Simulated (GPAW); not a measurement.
# Near-edge structure at the Li K edge of LiPd (P-6m2), part 2 of 3

What does one-electron theory with a core hole give for the Li K edge of LiPd (P-6m2)?

GPAW 26.7.0; X-ray absorption from dipole matrix elements to empty bands, plane-wave PAW LDA.

So far. Step 2 (Ground state of the crystal): The mesh shows no gap, so the system is treated as a metal and the core electron is put at the Fermi level (neutral cell). Step 3 (Spectrum without a core hole, Li atom 2): Main maxima below 24 eV (height): 1.3 eV (0.97), 2.5 eV (0.78), 3.6 eV (0.79), 6.7 eV (0.81), 8.7 eV (0.98) and 12.1 eV (1.88). A K edge sees empty p states on the absorber.

**5. Spectrum with XCH, Li atom 2**

The holes are 6.9 Å apart. In GPAW the data set carries the hole's charge, so charge=0 means a charged cell and charge=-1 a neutral one. The excited electron is kept in the cell, where it fills the lowest empty states and screens the hole. After the field has converged, empty bands are computed with the density fixed and the dipole matrix elements are summed.

The input, xas.py:

```python
import numpy as np
from ase import Atoms
from ase.parallel import parprint, paropen
from gpaw import GPAW, PW, FermiDirac, Mixer, MixerDif, setup_paths
from gpaw.test import gen
setup_paths.insert(0, '.')
gen('Li', name='fch1s', xcname='LDA', corehole=(1, 0, 1), write_xml=True)
from gpaw.mpi import world
world.barrier()

atoms = Atoms('Pd12Li12',
    cell=[[5.5346, 0, 4.1306],
     [-2.7673, 4.7931042, 4.1306],
     [-2.7673, -4.7931042, 4.1306]],
    scaled_positions=[[0.16666667, 0.33333333, 0],
     [0.5, 0.66666667, 0.33333333],
     [0.16666667, 0.83333333, 0.5],
     [0.66666667, 0.33333333, 0.5],
     [0.83333333, 0, 0.66666667],
     [0.33333333, 0, 0.16666667],
     [0.83333333, 0.5, 0.16666667],
     [0.33333333, 0.5, 0.66666667],
     [0.5, 0.16666667, 0.83333333],
     [0, 0.66666667, 0.83333333],
     [0.66666667, 0.83333333, 0],
     [0, 0.16666667, 0.33333333],
     [0, 0, 0],
     [0.33333333, 0.33333333, 0.33333333],
     [0, 0.5, 0.5],
     [0.5, 0, 0.5],
     [0.66666667, 0.66666667, 0.66666667],
     [0.16666667, 0.66666667, 0.16666667],
     [0.66666667, 0.16666667, 0.16666667],
     [0.16666667, 0.16666667, 0.66666667],
     [0.33333333, 0.83333333, 0.83333333],
     [0.83333333, 0.33333333, 0.83333333],
     [0.5, 0.5, 0],
     [0.83333333, 0.83333333, 0.33333333]],
    pbc=True)
atoms.calc = calc = GPAW(legacy_gpaw=True, mode=PW(500), xc='LDA', setups={12: 'fch1s'},
    kpts={'size': (3, 3, 3), 'gamma': True}, occupations=FermiDirac(0.1),
    charge=-1, mixer=Mixer(0.1, 5, 50), maxiter=150,
    convergence={'density': 0.0001}, txt='scf.txt')
energy = atoms.get_potential_energy() + calc.get_reference_energy()
ef = calc.get_fermi_level()
out = dict(energy=energy, fermi=ef, forces=atoms.get_forces().tolist())
parprint(f'all-electron energy {energy:.4f} eV, Fermi level {ef:.4f} eV')
ev = np.array([[calc.get_eigenvalues(k, s) for k in range(len(calc.get_ibz_k_points()))] for s in range(calc.get_number_of_spins())])
out['homo'], out['lumo'], out['counts'] = ev[ev < ef].max(), ev[ev > ef].min(), sorted(set((ev < ef).sum((0, 2)).tolist()))
out['filled'] = (ev[:, 0] < ef).sum(1).tolist()

from ase.units import Ha
from gpaw.xas import dipole_matrix_elements
nb = int(calc.get_number_of_electrons() / 2) + 258
top, nb = nb, nb + 8 + nb // 12
nscf = calc.fixed_density(kpts={'size': (3, 3, 3), 'gamma': True}, nbands=nb,
    convergence={'bands': top, 'eigenstates': 1e-5}, maxiter=60, txt='nscf.txt')
cell = atoms.cell.array
ops = [cell.T @ U.T @ np.linalg.inv(cell.T) for U in nscf.wfs.kd.symmetry.op_scc]
E = np.arange(-6, 34, 0.1)
fwhm = np.interp(E, [4, 25], [0.9, 3.5])
Y, X, zero, highest = 0, 0, 1e9, 1e9
for spin in range(nscf.get_number_of_spins()):
    wfs = nscf.wfs
    A = dipole_matrix_elements(wfs.setups[12])
    eps = np.zeros((wfs.kd.nibzkpts, nb))
    d = np.zeros((3, A.shape[1], wfs.kd.nibzkpts, nb), complex)
    for kpt in wfs.kpt_u:
        if kpt.s == spin and 12 in kpt.P_ani:
            eps[kpt.k] = kpt.eps_n * Ha
            d[:, :, kpt.k] = (kpt.weight * wfs.nspins / 2) ** 0.5 * np.inner(A, kpt.P_ani[12])
    world.sum(eps)
    world.sum(d)
    T = np.einsum('amkn,bmkn->abkn', d, d.conj()).real
    T = sum(np.einsum('ai,ijkn,bj->abkn', R, T, R) for R in ops) / len(ops)
    empty = eps > ef
    zero, highest = min(zero, eps[empty].min()), min(highest, eps[:, top - 1].min())
    lines = [(eps, T, empty)] if spin == 0 else lines + [(eps, T, empty)]
for eps, T, empty in lines:
    f = np.einsum('aakn->akn', T).reshape(3, -1)
    x = eps.ravel() - zero
    w = np.interp(x, E, fwhm) / 2.35482
    g = np.exp(-0.5 * ((E[:, None] - x) / w) ** 2) / (w * (2 * np.pi) ** 0.5)
    Y = Y + (f * empty.ravel()) @ g.T
    X = X + (f * ~empty.ravel()) @ g.T
out.update(E=E.round(2).tolist(), xas=Y.tolist(), xes=X.tolist(), zero=zero, valid=highest - zero, nk=len(eps), nb=nb)
for i in range(0, len(E), 10):
    parprint(f'{E[i]:7.2f}', *(f'{v:10.3e}' for v in Y[:, i]))
import json
with paropen('out.json', 'w') as f:
    json.dump(out, f)
```

Started as:

```bash
$ OMP_NUM_THREADS=1 mpirun -n 4 gpaw python xas.py
```

Numbers of over 12 decimals in the logs are rounded to 6 here.

The program printed:

```text
Input parameters:
  charge: -1
  convergence: {density: 0.0001}
  kpts: {gamma: True,
         size: (3, 3, 3)}
  maxiter: 150
  mixer: {backend: pulay,
          beta: 0.1,
          method: separate,
          nmaxold: 5,
          weight: 50}
  mode: {ecut: 500.0,
         name: pw}
  occupations: {fixmagmom: False,
                name: fermi-dirac,
                width: 0.1}
  setups: {12: fch1s}

Initialize ...

[... PAW data sets ...]

Reference energy: -1647504.854122  # eV

Spin-paired calculation

[... convergence settings ...]
Symmetries present (total): 6
  [... symmetry matrices ...]

27 k-points: 3 x 3 x 3 Monkhorst-Pack grid
6 k-points in the irreducible part of the Brillouin zone
       k-points in crystal coordinates                weights
   0:     0.00000000    0.00000000    0.00000000          1/27
   1:     0.33333333    0.00000000   -0.33333333          6/27
   2:     0.33333333    0.00000000    0.00000000          6/27
   3:     0.33333333    0.33333333   -0.33333333          6/27
   4:     0.33333333    0.33333333    0.00000000          6/27
   5:     0.33333333    0.33333333    0.33333333          2/27

Wave functions: Plane wave expansion
  Cutoff energy: 500.000 eV
  Number of coefficients (min, max): 8333, 8385
  Pulay-stress correction: 0.000000 eV/Ang^3 (de/decut=0.000000)
  Using FFTW library
  Wavefunction extrapolation:
    Improved wavefunction reuse through dual PAW basis

Occupation numbers: Fermi-Dirac:
  width: 0.1000  # eV

Eigensolver
   Davidson(niter=2)

Densities:
  Coarse grid: 36*36*36 grid
  Fine grid: 72*72*72 grid
  Total Charge: 0.000000

Density mixing:
  Method: separate
  Backend: pulay
  Linear mixing parameter: 0.1
  old densities: 5
  Width of damping distribution: 1.1
  Damping of long wavelength oscillations: 50

[... Hamiltonian set-up ...]
Number of atoms: 24
Number of atomic orbitals: 192
Number of bands in calculation: 127
Number of valence electrons: 205
Bands to converge: occupied

... initialized

Initializing position-dependent things.

Density initialized from atomic densities
Creating initial wave functions:
  127 bands from LCAO basis set

                        Li
             Li    Li    Pd

              Pd    PLi    Pd
         Pd     Pd    Pd
                  Li    Li
             Li  PdLi   PdLi

               Li   PLi
                Pd    Pd

                   Li

Atomic positions and initial magnetic moments

Positions:
   0 Pd     0.000000    1.597701    2.065300    ( 0.0000,  0.0000,  0.0000)
   1 Pd     0.000000    1.597701    6.195900    ( 0.0000,  0.0000,  0.0000)
   2 Pd    -2.767300    1.597701    6.195900    ( 0.0000,  0.0000,  0.0000)
   3 Pd     1.383650   -0.798851    6.195900    ( 0.0000,  0.0000,  0.0000)
   4 Pd     2.767300   -3.195403    6.195900    ( 0.0000,  0.0000,  0.0000)
   5 Pd     1.383650   -0.798851    2.065300    ( 0.0000,  0.0000,  0.0000)
   6 Pd     2.767300    1.597701    6.195900    ( 0.0000,  0.0000,  0.0000)
[...]
21 Li     1.383650   -2.396552    8.261200    ( 0.0000,  0.0000,  0.0000)
  22 Li     1.383650    2.396552    4.130600    ( 0.0000,  0.0000,  0.0000)
  23 Li     1.383650    2.396552    8.261200    ( 0.0000,  0.0000,  0.0000)

Unit cell:
           periodic     x           y           z      points  spacing
  1. axis:    yes    5.534600    0.000000    4.130600    36     0.1916
  2. axis:    yes   -2.767300    4.793104    4.130600    36     0.1916
  3. axis:    yes   -2.767300   -4.793104    4.130600    36     0.1916

  Lengths:   6.906059   6.906059   6.906059
  Angles:   87.902061  87.902061  87.902061

Effective grid spacing dv^(1/3) = 0.1917

iter:   1  -169.503415
iter:   2  -123.607123   -0.23  -0.86
iter:   3  -110.880024   -0.01  -1.10
iter:   4  -109.089509   -1.17  -1.62
iter:   5  -108.700154   -1.63  -1.70
iter:   6  -108.322873   -2.08  -1.70
iter:   7  -108.096360   -1.99  -2.00
iter:   8  -108.069091   -3.14  -2.55
iter:   9  -108.069087c  -3.60  -2.71
iter:  10  -108.071626c  -3.67  -2.88
iter:  11  -108.070670c  -4.33  -3.37
iter:  12  -108.070634c  -4.79  -3.60
iter:  13  -108.070683c  -5.10  -3.69
iter:  14  -108.070528c  -5.48  -3.90
iter:  15  -108.070552c  -6.03  -4.09c
iter:  16  -108.070543c  -6.40  -4.16c
iter:  17  -108.070561c  -6.76  -4.35c
iter:  18  -108.070554c  -7.33  -4.52c
iter:  19  -108.070546c  -7.65c -4.55c

Converged after 19 iterations.

Dipole moment: (0.000000, 0.000000, 0.000000) |e|*Ang

Energy contributions relative to reference atoms: (reference = -1647504.854122)

Kinetic:        -23.566656
Potential:      -27.823532
External:        +0.000000
XC:             -54.079419
Entropy (-ST):   -0.303412
Local:           -2.449233
SIC:             +0.000000
--------------------------
Free energy:   -108.222252
Extrapolated:  -108.070546

Showing only first 2 kpts
 Kpt  Band  Eigenvalues  Occupancy
  0   100      5.62984    1.56420
  0   101      5.65482    1.47312
  0   102      5.65483    1.47309
  0   103      6.13920    0.04310

  1   100      4.88647    1.99967
  1   101      4.88728    1.99967
  1   102      5.86968    0.49186
[...]
Fermi level: 5.75764

No gap
No difference between direct/indirect transitions

Forces in eV/Ang:
  0 Pd    0.01646   -0.22691   -0.63185
  1 Pd    0.00000    0.01645    0.00000
  2 Pd    0.04634   -0.02675    0.00000
  3 Pd    0.01424   -0.00822   -0.00000
  4 Pd   -0.01646   -0.22691    0.63185
  5 Pd   -0.20474    0.09920   -0.63185
  6 Pd   -0.04634   -0.02675    0.00000
[...]
21 Li    0.01730   -0.07152   -0.04038
 22 Li    0.03827   -0.02210    0.00000
 23 Li    0.05329    0.05075   -0.04038
Scalar-relativistic atomic LDA calculation for Li (Lithium, Z=3)
Core hole in 1s state (1s occupation: 1.0)
300 radial gridpoints.
|------------------------------------------------|
|------------------------------------------------|
[... the atom generator's iteration count ...]

Energy contributions:
-------------------------
Kinetic:       +4.802428
XC:            -0.868730
Potential:     -8.792701
-------------------------
Total:         -4.859003

state      eigenvalue         ekin         rmax
-----------------------------------------------
1s^1.0 :    -3.111117     4.172383        0.342
2s^1.0 :    -0.451969     0.630045        2.146
2p^0.0 :    -0.373048     0.566752        1.896
-----------------------------------------------
(units: Bohr and Hartree)

Generating PAW setup
Kinetic energy of the core from tauc = 4.172937
Cutoffs:
rc(s)=2.000
rc(p)=2.000
rc(d)=2.000
rc(vbar)=1.800
rc(comp)=2.000
rc(nct)=2.000

Kinetic energy of the core states: 4.172383
Charge: 1.0
Core electrons: 1.0
Valence electrons: 1.0
Pseudo-core charge: 0.040575
Shape function alpha=2.500
Pseudo-electron charge 1.068451
state    eigenvalue         norm
--------------------------------
2s(1) :    -0.451969     1.027876
*s    :     0.548031
2p(0) :    -0.373048     0.945113
*p    :     0.626952
*d    :     0.000000
--------------------------------

Diagonalizing with gridspacing h=0.050

state   all-electron     PAW
-------------------------------
2s:      -0.451969    -0.451984
2p:      -0.373048    -0.373160
*d:                   -0.093511
*f:                   -0.020693
-------------------------------
all-electron energy -1647612.9247 eV, Fermi level 5.7576 eV
[...]
31.00  1.712e-03  1.712e-03  1.971e-03
  32.00  1.758e-03  1.758e-03  1.746e-03
  33.00  1.699e-03  1.699e-03  1.427e-03
```

Run time: 5.6 min. Hardware: 4 MPI ranks of Arm Neoverse V1, shared host; peak memory 0.55 GiB.

The Li K spectrum, Li atom 2, excited-electron core hole (neutral cell) (energy from the lowest empty level; intensity scaled to a mean of 1 over the first 20 eV; polarised curves are means over the symmetry-equivalent atoms):

```tsv
E (eV)	isotropic	ε ⊥ c	ε ∥ c
-2.0	0.00	0.00	0.00
-1.5	0.00	0.00	0.00
-1.0	0.00	0.00	0.00
-0.5	0.08	0.10	0.03
0.0	0.45	0.55	0.25
0.5	1.15	1.39	0.69
1.0	1.65	1.98	0.99
1.5	1.16	1.34	0.81
2.0	0.83	0.88	0.72
2.5	0.84	0.80	0.93
3.0	0.87	0.84	0.95
3.5	0.64	0.66	0.58
4.0	0.61	0.63	0.57
4.5	0.70	0.73	0.65
5.0	0.55	0.58	0.49
5.5	0.85	0.90	0.76
6.0	1.31	1.45	1.02
6.5	1.40	1.53	1.14
7.0	1.37	1.40	1.31
7.5	1.42	1.40	1.47
8.0	1.36	1.38	1.33
8.5	1.25	1.28	1.20
9.0	1.22	1.18	1.32
9.5	1.30	1.16	1.58
10.0	1.55	1.38	1.88
10.5	1.80	1.69	2.00
11.0	1.80	1.78	1.82
11.5	1.58	1.59	1.57
12.0	1.33	1.29	1.40
12.5	1.09	1.01	1.25
13.0	0.87	0.78	1.07
13.5	0.74	0.65	0.91
14.0	0.71	0.65	0.82
14.5	0.73	0.70	0.80
15.0	0.75	0.72	0.81
15.5	0.73	0.68	0.82
16.0	0.68	0.63	0.79
16.5	0.65	0.62	0.70
17.0	0.63	0.65	0.60
17.5	0.64	0.71	0.50
18.0	0.66	0.76	0.45
18.5	0.65	0.77	0.43
19.0	0.64	0.74	0.43
19.5	0.61	0.70	0.44
20.0	0.59	0.65	0.45
20.5	0.56	0.61	0.47
21.0	0.54	0.57	0.48
21.5	0.52	0.55	0.48
22.0	0.51	0.52	0.47
22.5	0.49	0.51	0.46
23.0	0.48	0.49	0.44
23.5	0.47	0.48	0.44
24.0	0.46	0.46	0.45
24.5	0.45	0.45	0.47
25.0	0.46	0.43	0.51
25.5	0.47	0.42	0.55
26.0	0.48	0.42	0.59
26.5	0.49	0.43	0.62
27.0	0.50	0.44	0.63
27.5	0.52	0.46	0.64
28.0	0.53	0.48	0.64
28.5	0.55	0.50	0.65
29.0	0.57	0.52	0.67
29.5	0.59	0.54	0.69
30.0	0.61	0.56	0.70
30.5	0.63	0.58	0.71
31.0	0.63	0.60	0.70
31.5	0.63	0.62	0.66
32.0	0.62	0.62	0.62
```

Main maxima below 24 eV (height): 1.0 eV (1.65), 2.8 eV (0.89), 6.4 eV (1.40), 7.6 eV (1.42), 10.7 eV (1.83) and 15.0 eV (0.75). 

The total-energy difference is 56.34 eV. One term is added: -3.34 eV, since the hole is spin-paired here and a spin-polarised one costs that much less in the free atom (computed apart). The photon energy is then 53.00 eV. The tabulated edge of the element is 54.7 eV. The functional leaves an error in such absolute values: in the free atom LDA prices this hole 1.0 eV below PBE (computed apart), and PBE is itself good to a few eV.

**6. Spectrum with FCH, Li atom 2**

The holes are 6.9 Å apart. In GPAW the data set carries the hole's charge, so charge=0 means a charged cell and charge=-1 a neutral one. The excited electron is left out and a uniform background balances the charge. After the field has converged, empty bands are computed with the density fixed and the dipole matrix elements are summed.

Changed against the first core-hole run: core hole to FCH.

xas.py: that of step 5 with these lines changed.

```diff
@@ -41,3 +41,3 @@
     kpts={'size': (3, 3, 3), 'gamma': True}, occupations=FermiDirac(0.1),
-    charge=-1, mixer=Mixer(0.1, 5, 50), maxiter=150,
+    charge=0, mixer=Mixer(0.1, 5, 50), maxiter=150,
     convergence={'density': 0.0001}, txt='scf.txt')
```

The program printed:

```text
Input parameters:
  convergence: {density: 0.0001}
  kpts: {gamma: True,
         size: (3, 3, 3)}
  maxiter: 150
  mixer: {backend: pulay,
          beta: 0.1,
          method: separate,
          nmaxold: 5,
          weight: 50}
  mode: {ecut: 500.0,
         name: pw}
  occupations: {fixmagmom: False,
                name: fermi-dirac,
                width: 0.1}
  setups: {12: fch1s}

Initialize ...

[...]
*p    :     0.626952
*d    :     0.000000
--------------------------------

Diagonalizing with gridspacing h=0.050

state   all-electron     PAW
-------------------------------
2s:      -0.451969    -0.451984
2p:      -0.373048    -0.373160
*d:                   -0.093511
*f:                   -0.020693
-------------------------------
all-electron energy -1647618.6369 eV, Fermi level 5.6318 eV
[...]
32.00  1.753e-03  1.753e-03  1.766e-03
  33.00  1.701e-03  1.701e-03  1.449e-03
[key lines of the parts left out:]
Converged after 19 iterations.
Dipole moment: (0.000000, 0.000000, 0.000000) |e|*Ang
Free energy:   -113.919758
Fermi level: 5.63184
```

Run time: 5.5 min. Hardware: 4 MPI ranks; peak memory 0.55 GiB; 22 min of CPU time.

```tsv
E (eV)	first run	this run
-2.0	0.00	0.00
-1.0	0.00	0.00
0.0	0.45	0.42
1.0	1.65	1.67
2.0	0.83	0.85
3.0	0.87	0.90
4.0	0.61	0.58
5.0	0.55	0.57
6.0	1.31	1.24
7.0	1.37	1.37
8.0	1.36	1.39
9.0	1.22	1.22
10.0	1.55	1.48
11.0	1.80	1.80
12.0	1.33	1.37
13.0	0.87	0.91
14.0	0.71	0.70
15.0	0.75	0.75
16.0	0.68	0.69
17.0	0.63	0.63
18.0	0.66	0.65
19.0	0.64	0.64
20.0	0.59	0.59
21.0	0.54	0.54
22.0	0.51	0.51
23.0	0.48	0.48
24.0	0.46	0.46
25.0	0.46	0.45
26.0	0.48	0.47
27.0	0.50	0.50
28.0	0.53	0.53
29.0	0.57	0.56
30.0	0.61	0.60
31.0	0.63	0.63
32.0	0.62	0.62
```

Against the first run the r.m.s. difference is 4 %. The highest intensity below 16 eV goes from 10.7 eV (1.83) to 10.8 eV (1.81).

The photon energy of the zero moves by -0.00 eV.

**7. Supercell without a hole, the energy reference**

The cell and mesh change for the next run, so it gets a reference energy of its own.

The input, scf.py:

```python
import numpy as np
from ase import Atoms
from ase.parallel import parprint, paropen
from gpaw import GPAW, PW, FermiDirac, Mixer, MixerDif, setup_paths
from gpaw.test import gen
setup_paths.insert(0, '.')
gen('Li', name='nch1s', xcname='LDA', corehole=(1, 0, 0), write_xml=True)
from gpaw.mpi import world
world.barrier()

atoms = Atoms('Pd6Li6',
    cell=[[4.15095, 2.3965521, 0],
     [4.15095, -2.3965521, 0],
     [0, 0, -8.2612]],
    scaled_positions=[[0.33333333, 0.66666667, 0.75],
     [0.33333333, 0.66666667, 0.25],
     [0.66666667, 0, 0.75],
     [0.66666667, 0, 0.25],
     [0, 0.33333333, 0.75],
     [0, 0.33333333, 0.25],
     [0, 0, 0],
     [0, 0, 0.5],
     [0.33333333, 0.33333333, 0],
     [0.33333333, 0.33333333, 0.5],
     [0.66666667, 0.66666667, 0],
     [0.66666667, 0.66666667, 0.5]],
    pbc=True)
atoms.calc = calc = GPAW(legacy_gpaw=True, mode=PW(500), xc='LDA', setups={6: 'nch1s'},
    kpts={'size': (4, 4, 2), 'gamma': True}, occupations=FermiDirac(0.1),
    charge=0, mixer=Mixer(0.1, 5, 50), maxiter=150,
    convergence={'density': 0.0001}, txt='scf.txt')
energy = atoms.get_potential_energy() + calc.get_reference_energy()
ef = calc.get_fermi_level()
out = dict(energy=energy, fermi=ef, forces=atoms.get_forces().tolist())
parprint(f'all-electron energy {energy:.4f} eV, Fermi level {ef:.4f} eV')
ev = np.array([[calc.get_eigenvalues(k, s) for k in range(len(calc.get_ibz_k_points()))] for s in range(calc.get_number_of_spins())])
out['homo'], out['lumo'], out['counts'] = ev[ev < ef].max(), ev[ev > ef].min(), sorted(set((ev < ef).sum((0, 2)).tolist()))
out['filled'] = (ev[:, 0] < ef).sum(1).tolist()
import json
with paropen('out.json', 'w') as f:
    json.dump(out, f)
```

Started as:

```bash
$ OMP_NUM_THREADS=1 mpirun -n 4 gpaw python scf.py
```

The program printed:

```text
Input parameters:
  convergence: {density: 0.0001}
  kpts: {gamma: True,
         size: (4, 4, 2)}
  maxiter: 150
  mixer: {backend: pulay,
          beta: 0.1,
          method: separate,
          nmaxold: 5,
          weight: 50}
  mode: {ecut: 500.0,
         name: pw}
  occupations: {fixmagmom: False,
                name: fermi-dirac,
                width: 0.1}
  setups: {6: nch1s}

Initialize ...

[...]
2s(1) :    -0.105610     0.995217
*s    :     0.894390
2p(0) :    -0.041382     0.995581
*p    :     0.958618
*d    :     0.000000
--------------------------------

Diagonalizing with gridspacing h=0.050

state   all-electron     PAW
-------------------------------
2s:      -0.105610    -0.105589
2p:      -0.041382    -0.041286
*d:                    0.026692
*f:                    0.061621
-------------------------------
all-electron energy -823834.4678 eV, Fermi level 5.6790 eV
[key lines of the parts left out:]
Converged after 22 iterations.
Dipole moment: (-0.000000, -0.000000, 0.000000) |e|*Ang
Free energy:    -48.446646
Fermi level: 5.67899
```

Run time: 24 s. Hardware: 4 MPI ranks; peak memory 0.28 GiB.

Reference energy: -823834.468 eV with the cores included.

[end of part 2 of 3]

[Banner, clock and machine lines of the logs are left out without a mark of their own.]

[Logs are printed without paths, hosts, clocks, repeated set-up lines and the standing remarks that a program may print on its own settings, such as how far it seeks lower states.]

[Hosts, paths, dates, database ids (printed as entryN), source tags and the programs' standing remarks are cut or masked in the printed files.]

[Lists of maxima count a maximum above −3 eV only where it reaches 4 % of the highest in the window and stands out from its surroundings by 2 % of it (1.5 % where it reaches 55 %); shoulders and weaker maxima are passed over, and of the rest the first, up to two pre-edge ones and the few strongest are named.]
